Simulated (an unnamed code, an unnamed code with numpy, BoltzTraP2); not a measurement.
# Carriers in RbO, part 3 of 4

How do electrons and holes move in RbO? Find the band edges, their curvature and the transport coefficients against doping.

unnamed code; DFT LDA, scalar-relativistic, plane waves, PAW.

So far, gap on the ground-state mesh (eV): step 2 (a first look on a coarse mesh) 1.57; step 3 (relaxing cell and atoms, k-mesh 8×8×8, smearing width 0.02 eV) 1.76; step 9 (k-mesh 8×8×8, smearing width 0.01 eV, other band count) 1.76.

The database entry behind the starting cell has ideal inner coordinates that were not refined, so it need not match the best structure at ambient conditions.

### 10. Boltzmann transport at constant relaxation time

The bands are interpolated by star functions and summed on a fine mesh. With rigid bands and one relaxation time τ, the Seebeck coefficient is free of τ and the conductivities scale with it.

This step: DFT LDA, scalar-relativistic, plane waves, PAW (unnamed code with numpy post-processing).

Numbers from this step:

| Property | Result |
| --- | --- |
| hole density-of-states mass at 300 K | 2.22 m_e, all valleys |
| electron density-of-states mass at 300 K | 1.05 m_e, all valleys; rough where light |
| gap used | 1.761 eV |

Rigid bands, constant relaxation time; rows that the mesh does not resolve are left out. Transport, by row, the first 40 of 48 rows:

```
T (K)  doping (cm^-3, + holes)  mu - E_VBM (eV)  S x (uV/K)  S y (uV/K)  S z (uV/K)  sigma/tau x (1/(Ω m s))  sigma/tau y (1/(Ω m s))  sigma/tau z (1/(Ω m s))  kappa_e/tau x (W/(m K s))  kappa_e/tau y (W/(m K s))  kappa_e/tau z (W/(m K s))  S² sigma/tau x (W/(m K² s))  S² sigma/tau y (W/(m K² s))  S² sigma/tau z (W/(m K² s))  R_H, B along z (cm³/C)  Lorenz number (1e-8 V²/K²)  conductivity mass (m_e)  minority/majority carriers  mean S with tau ~ 1/DOS (uV/K)
  300                 -1.00e21            2.076       -29.9       -29.3       -28.8                  4.37e19                  1.62e19                  4.07e19                    3.10e14                    1.17e14                    2.88e14                      3.91e10                      1.39e10                      3.37e10                -0.00567                        2.37                     0.84                    1.10e-36                           -17.4
  300                 -3.00e20            1.903         -74       -57.5       -72.7                  1.45e19                  6.43e18                  1.38e19                    9.56e13                    4.21e13                    9.09e13                      7.92e10                      2.13e10                      7.30e10                   -0.02                         2.2                    0.731                    2.90e-33                           -46.3
  300                 -1.00e20            1.825      -132.7      -117.7      -131.5                  4.95e18                  2.60e18                  4.78e18                    3.12e13                    1.47e13                    2.99e13                      8.72e10                      3.61e10                      8.27e10                 -0.0616                        2.05                    0.685                    1.80e-31                           -89.1
  300                 -3.00e19            1.774      -217.9      -206.1      -216.8                  1.50e18                  8.32e17                  1.46e18                    8.93e12                    4.36e12                    8.59e12                      7.13e10                      3.54e10                      6.86e10                  -0.207                        1.92                    0.668                    4.40e-30                          -168.4
  300                 -1.00e19            1.739      -306.4      -295.8      -305.4                  5.03e17                  2.82e17                  4.89e17                    2.91e12                    1.44e12                    2.81e12                      4.72e10                      2.47e10                      4.56e10                  -0.621                        1.87                    0.664                    5.10e-29                          -254.5
  300                 -3.00e18            1.705      -407.9      -397.7        -407                  1.51e17                  8.52e16                  1.47e17                    8.67e11                    4.29e11                    8.35e11                      2.51e10                      1.35e10                      2.43e10                   -2.07                        1.85                    0.662                    6.20e-28                            -355
  300                 -1.00e18            1.676      -501.9      -491.8        -501                  5.04e16                  2.84e16                  4.90e16                    2.88e11                    1.43e11                    2.78e11                      1.27e10                       6.88e9                      1.23e10                   -6.21                        1.85                    0.661                    5.70e-27                          -448.7
  300                 -1.00e17            1.617        -700        -690      -699.1                  5.04e15                  2.84e15                  4.90e15                    2.88e10                    1.43e10                    2.77e10                       2.47e9                       1.35e9                       2.40e9                   -62.1                        1.84                    0.661                    5.80e-25                          -646.7
  300                  1.00e17           0.1737       792.5       794.5       788.7                  8.60e14                  1.70e15                  1.27e15                     4.72e9                     9.45e9                     6.72e9                       5.40e8                       1.07e9                       7.92e8                    62.3                        1.82                     2.21                    5.80e-25                           742.2
  300                  1.00e18           0.1141       594.2       596.2       590.4                  8.59e15                  1.70e16                  1.27e16                    4.72e10                    9.45e10                    6.72e10                       3.03e9                       6.03e9                       4.44e9                    6.23                        1.82                     2.21                    5.80e-27                           543.9
  300                  3.00e18           0.0855       499.7       501.7       495.9                  2.58e16                  5.09e16                  3.82e16                    1.42e11                    2.84e11                    2.02e11                       6.44e9                      1.28e10                       9.39e9                    2.08                        1.82                     2.21                    6.40e-28                           449.6
  300                  1.00e19           0.0536       396.7       398.7       392.9                  8.58e16                  1.70e17                  1.27e17                    4.74e11                    9.49e11                    6.74e11                      1.35e10                      2.69e10                      1.96e10                   0.623                        1.83                     2.21                    5.60e-29                           346.9
  300                  3.00e19           0.0231         304       305.9       300.1                  2.57e17                  5.08e17                  3.79e17                    1.43e12                    2.87e12                    2.03e12                      2.37e10                      4.75e10                      3.42e10                   0.208                        1.85                     2.22                    5.70e-30                           255.1
  300                  1.00e20          -0.0153       206.9       208.8       202.9                  8.46e17                  1.68e18                  1.24e18                    4.88e12                    9.80e12                    6.89e12                      3.62e10                      7.32e10                      5.12e10                  0.0623                        1.91                     2.24                    3.90e-31                           160.7
  300                  3.00e20          -0.0631       129.1         131       124.5                  2.47e18                  4.93e18                  3.56e18                    1.52e13                    3.07e13                    2.11e13                      4.11e10                      8.46e10                      5.52e10                  0.0207                        2.04                     2.31                    2.00e-32                            87.7
  300                  1.00e21            -0.15        67.2        69.3        60.7                  7.52e18                  1.54e19                  1.03e19                    5.06e13                    1.04e14                    6.70e13                      3.40e10                      7.38e10                      3.79e10                 0.00613                        2.23                     2.55                    2.10e-34                            32.3
  600                 -1.00e21             2.07       -59.2       -57.5       -56.7                  4.29e19                  1.61e19                  3.98e19                    5.64e14                    2.20e14                    5.14e14                      1.50e11                      5.33e10                      1.28e11                -0.00569                        2.19                    0.856                    1.00e-18                           -35.3
  600                 -3.00e20            1.888      -128.1      -111.5      -126.1                  1.41e19                  6.00e18                  1.34e19                    1.65e14                    7.08e13                    1.55e14                      2.31e11                      7.46e10                      2.13e11                 -0.0198                        1.95                    0.758                    1.20e-16                           -90.9
  600                 -1.00e20            1.793      -207.9      -187.9      -205.9                  4.82e18                  2.26e18                  4.61e18                    5.39e13                    2.35e13                    5.08e13                      2.08e11                      8.00e10                      1.95e11                 -0.0608                        1.83                    0.723                    2.20e-15                          -159.4
  600                 -3.00e19            1.717      -305.1      -285.1      -303.1                  1.46e18                  7.14e17                  1.40e18                    1.60e13                    6.99e12                    1.51e13                      1.36e11                      5.80e10                      1.29e11                  -0.204                        1.78                     0.71                    3.20e-14                          -252.1
  600                 -1.00e19            1.655      -397.7      -377.8      -395.7                  4.87e17                  2.41e17                  4.68e17                    5.30e12                    2.32e12                    5.01e12                      7.71e10                      3.44e10                      7.34e10                  -0.613                        1.76                    0.706                    3.10e-13                          -343.4
  600                 -3.00e18            1.592      -500.7      -480.9      -498.7                  1.46e17                  7.27e16                  1.41e17                    1.59e12                    6.96e11                    1.50e12                      3.67e10                      1.68e10                      3.50e10                   -2.04                        1.75                    0.705                    3.60e-12                          -445.9
  600                 -1.00e18            1.534      -595.2      -575.4      -593.2                  4.88e16                  2.43e16                  4.69e16                    5.29e11                    2.32e11                    5.00e11                      1.73e10                       8.04e9                      1.65e10                   -6.13                        1.75                    0.705                    3.30e-11                          -540.2
  600                 -1.00e17            1.415      -793.5      -773.7      -791.5                  4.88e15                  2.43e15                  4.69e15                    5.29e10                    2.32e10                    5.00e10                       3.07e9                       1.45e9                       2.94e9                   -61.3                        1.75                    0.704                     3.30e-9                          -738.5
  600                  1.00e17           0.4049       887.6       890.6       876.7                  7.84e14                  1.58e15                  1.10e15                     8.65e9                    1.76e10                    1.04e10                       6.18e8                       1.25e9                       8.48e8                    62.2                        1.76                     2.44                     3.30e-9                             828
  600                  1.00e18           0.2858       689.2       692.2       678.3                  7.84e15                  1.58e16                  1.10e16                    8.65e10                    1.76e11                    1.04e11                       3.72e9                       7.57e9                       5.08e9                    6.22                        1.76                     2.44                    3.30e-11                           629.6
  600                  3.00e18           0.2289       594.6       597.6       583.7                  2.35e16                  4.74e16                  3.31e16                    2.60e11                    5.28e11                    3.11e11                       8.31e9                      1.69e10                      1.13e10                    2.07                        1.76                     2.44                    3.60e-12                             535
  600                  1.00e19           0.1662       491.1       494.1       480.2                  7.83e16                  1.58e17                  1.10e17                    8.66e11                    1.76e12                    1.04e12                      1.89e10                      3.85e10                      2.54e10                   0.622                        1.76                     2.44                    3.20e-13                           431.6
  600                  3.00e19            0.108       397.2       400.2       386.2                  2.34e17                  4.72e17                  3.29e17                    2.60e12                    5.29e12                    3.10e12                      3.70e10                      7.57e10                      4.91e10                   0.207                        1.77                     2.45                    3.50e-14                           337.8
  600                  1.00e20           0.0411       296.1       299.1       284.8                  7.74e17                  1.56e18                  1.08e18                    8.71e12                    1.77e13                    1.03e13                      6.79e10                      1.40e11                      8.77e10                  0.0621                        1.79                     2.47                    2.90e-15                           237.1
  600                  3.00e20          -0.0283       208.7       211.7       196.3                  2.27e18                  4.60e18                  3.12e18                    2.64e13                    5.36e13                    3.06e13                      9.88e10                      2.06e11                      1.20e11                  0.0206                        1.84                     2.54                    2.50e-16                           150.3
  600                  1.00e21          -0.1291       127.1       129.6       110.5                  6.96e18                  1.44e19                  9.09e18                    8.83e13                    1.78e14                    9.44e13                      1.13e11                      2.41e11                      1.11e11                  0.0061                        1.98                     2.78                    1.10e-17                            67.3
  900                 -1.00e21            2.058       -86.1       -83.5       -81.3                  4.16e19                  1.58e19                  3.83e19                    7.65e14                    2.99e14                    6.65e14                      3.09e11                      1.10e11                      2.53e11                -0.00572                        2.01                    0.883                    1.60e-12                             -52
  900                 -3.00e20            1.862        -167      -153.4      -163.8                  1.36e19                  5.61e18                  1.28e19                    2.23e14                    9.39e13                    2.02e14                      3.80e11                      1.32e11                      3.44e11                 -0.0198                         1.8                    0.791                    6.60e-11                          -125.4
  900                 -1.00e20            1.745      -253.7      -236.2      -250.6                  4.65e18                  2.03e18                  4.40e18                    7.29e13                    3.12e13                    6.66e13                      2.99e11                      1.13e11                      2.77e11                 -0.0602                        1.71                    0.763                    8.90e-10                          -205.5
  900                 -3.00e19             1.64      -354.2      -335.7      -351.2                  1.41e18                  6.31e17                  1.34e18                    2.17e13                    9.34e12                    1.99e13                      1.76e11                      7.11e10                      1.65e11                  -0.202                        1.68                    0.752                     1.10e-8                          -303.3
  900                 -1.00e19            1.551      -447.9      -429.1      -444.9                  4.70e17                  2.12e17                  4.47e17                    7.22e12                    3.11e12                    6.63e12                      9.43e10                      3.91e10                      8.84e10                  -0.606                        1.67                    0.749                     1.10e-7                          -396.1
  900                 -3.00e18            1.457      -551.3      -532.4      -548.4                  1.41e17                  6.39e16                  1.34e17                    2.17e12                    9.32e11                    1.99e12                      4.29e10                      1.81e10                      4.03e10                   -2.02                        1.67                    0.748                     1.20e-6                          -499.2
  900                 -1.00e18            1.371      -645.9        -627      -642.9                  4.70e16                  2.13e16                  4.47e16                    7.22e11                    3.11e11                    6.63e11                      1.96e10                       8.38e9                      1.85e10                   -6.07                        1.67                    0.747                     1.10e-5                          -593.7
  900                 -1.00e17            1.193      -843.8      -823.6      -840.7                  4.71e15                  2.14e15                  4.48e15                    7.61e10                    3.88e10                    7.12e10                       3.35e9                       1.45e9                       3.17e9                   -60.5                        1.83                    0.747                      0.0011                          -791.8
```

Mean of the diagonal. Seebeck coefficient against p-type doping:

```
p-type doping (cm^-3)  300 K (μV/K)  600 K (μV/K)  900 K (μV/K)
               1.0e17           792           885           932
               1.0e18           594           687           745
               3.0e18           499           592           651
               1.0e19           396           488           547
               3.0e19           303           394           453
               1.0e20           206           293           351
               3.0e20           128           206           260
               1.0e21          65.7           122           169
```

Table of density of states by energy, zero at the valence-band maximum; read off at these points:

energy (eV), density of states (states/eV/cell) and a bar:
```
    -0.90        0.0 
    -0.80       15.2 ##############################
    -0.70        8.0 ################
    -0.60        8.2 ################
    -0.56        9.7 ###################
    -0.50        7.5 ###############
    -0.40        4.0 ########
    -0.30        1.7 ###
    -0.20        1.1 ##
    -0.10        0.6 #
     0.00        0.1 
     0.10        0.0 
     0.20        0.0 
     0.30        0.0 
     0.40        0.0 
     0.50        0.0 
     0.60        0.0 
     0.70        0.0 
     0.80        0.0 
     0.90        0.0 
     1.00        0.0 
     1.10        0.0 
     1.20        0.0 
     1.30        0.0 
     1.40        0.0 
     1.50        0.0 
     1.60        0.0 
     1.70        0.0 
     1.80        0.1 
     1.90        0.3 #
     2.00        0.4 #
     2.10        0.4 #
     2.20        0.5 #
     2.30        0.6 #
     2.40        0.7 #
     2.50        0.8 ##
     2.60        1.4 ###
     2.70        1.6 ###
     2.80        1.8 ####
     2.90        2.6 #####
     2.92        3.2 ######
     3.00        2.1 ####
     3.10        3.0 ######
     3.20        1.5 ###
```

Settings: bands on 12×12×12 points, 1649 star functions (5 a point), sums on 60×77×81; no shift of the gap.

The thermal density-of-states mass of electrons, 1.1 mₑ, agrees with 1.0 mₑ from the curvature and the valley count.

Measured cost of this study's runs, whether or not they are used above (unnamed code, LDA, RbO, 4 atoms, cutoff 420 eV), all on 2 threads of Arm Neoverse V2, shared host:

| run | k-mesh | dense mesh | runs | wall time |
| --- | --- | --- | --- | --- |
| SCF | 6×6×6 | – | 1 | 1.8 s |
| cell relaxation | 8×8×8 | – | 3 | 8.2 to 42 s each |
| SCF, dense-mesh levels and bands, from a saved state | 8×8×8 | 12×12×12 | 1 | 13 s |
| SCF and states at listed k-points, from a saved state | 8×8×8 | – | 3 | 4.3 to 10 s each |

(Continued in part 4 of 4.)

[Launcher and loader lines and one remark on files are left out of these logs.]

[Logs are printed without paths, hosts, clocks, repeated set-up lines and the standing remarks that a program may print on its own settings, such as how far it seeks lower states.]

[Hosts, paths, dates, database ids (printed as entryN), source tags and the programs' standing remarks are cut or masked in the printed files.]
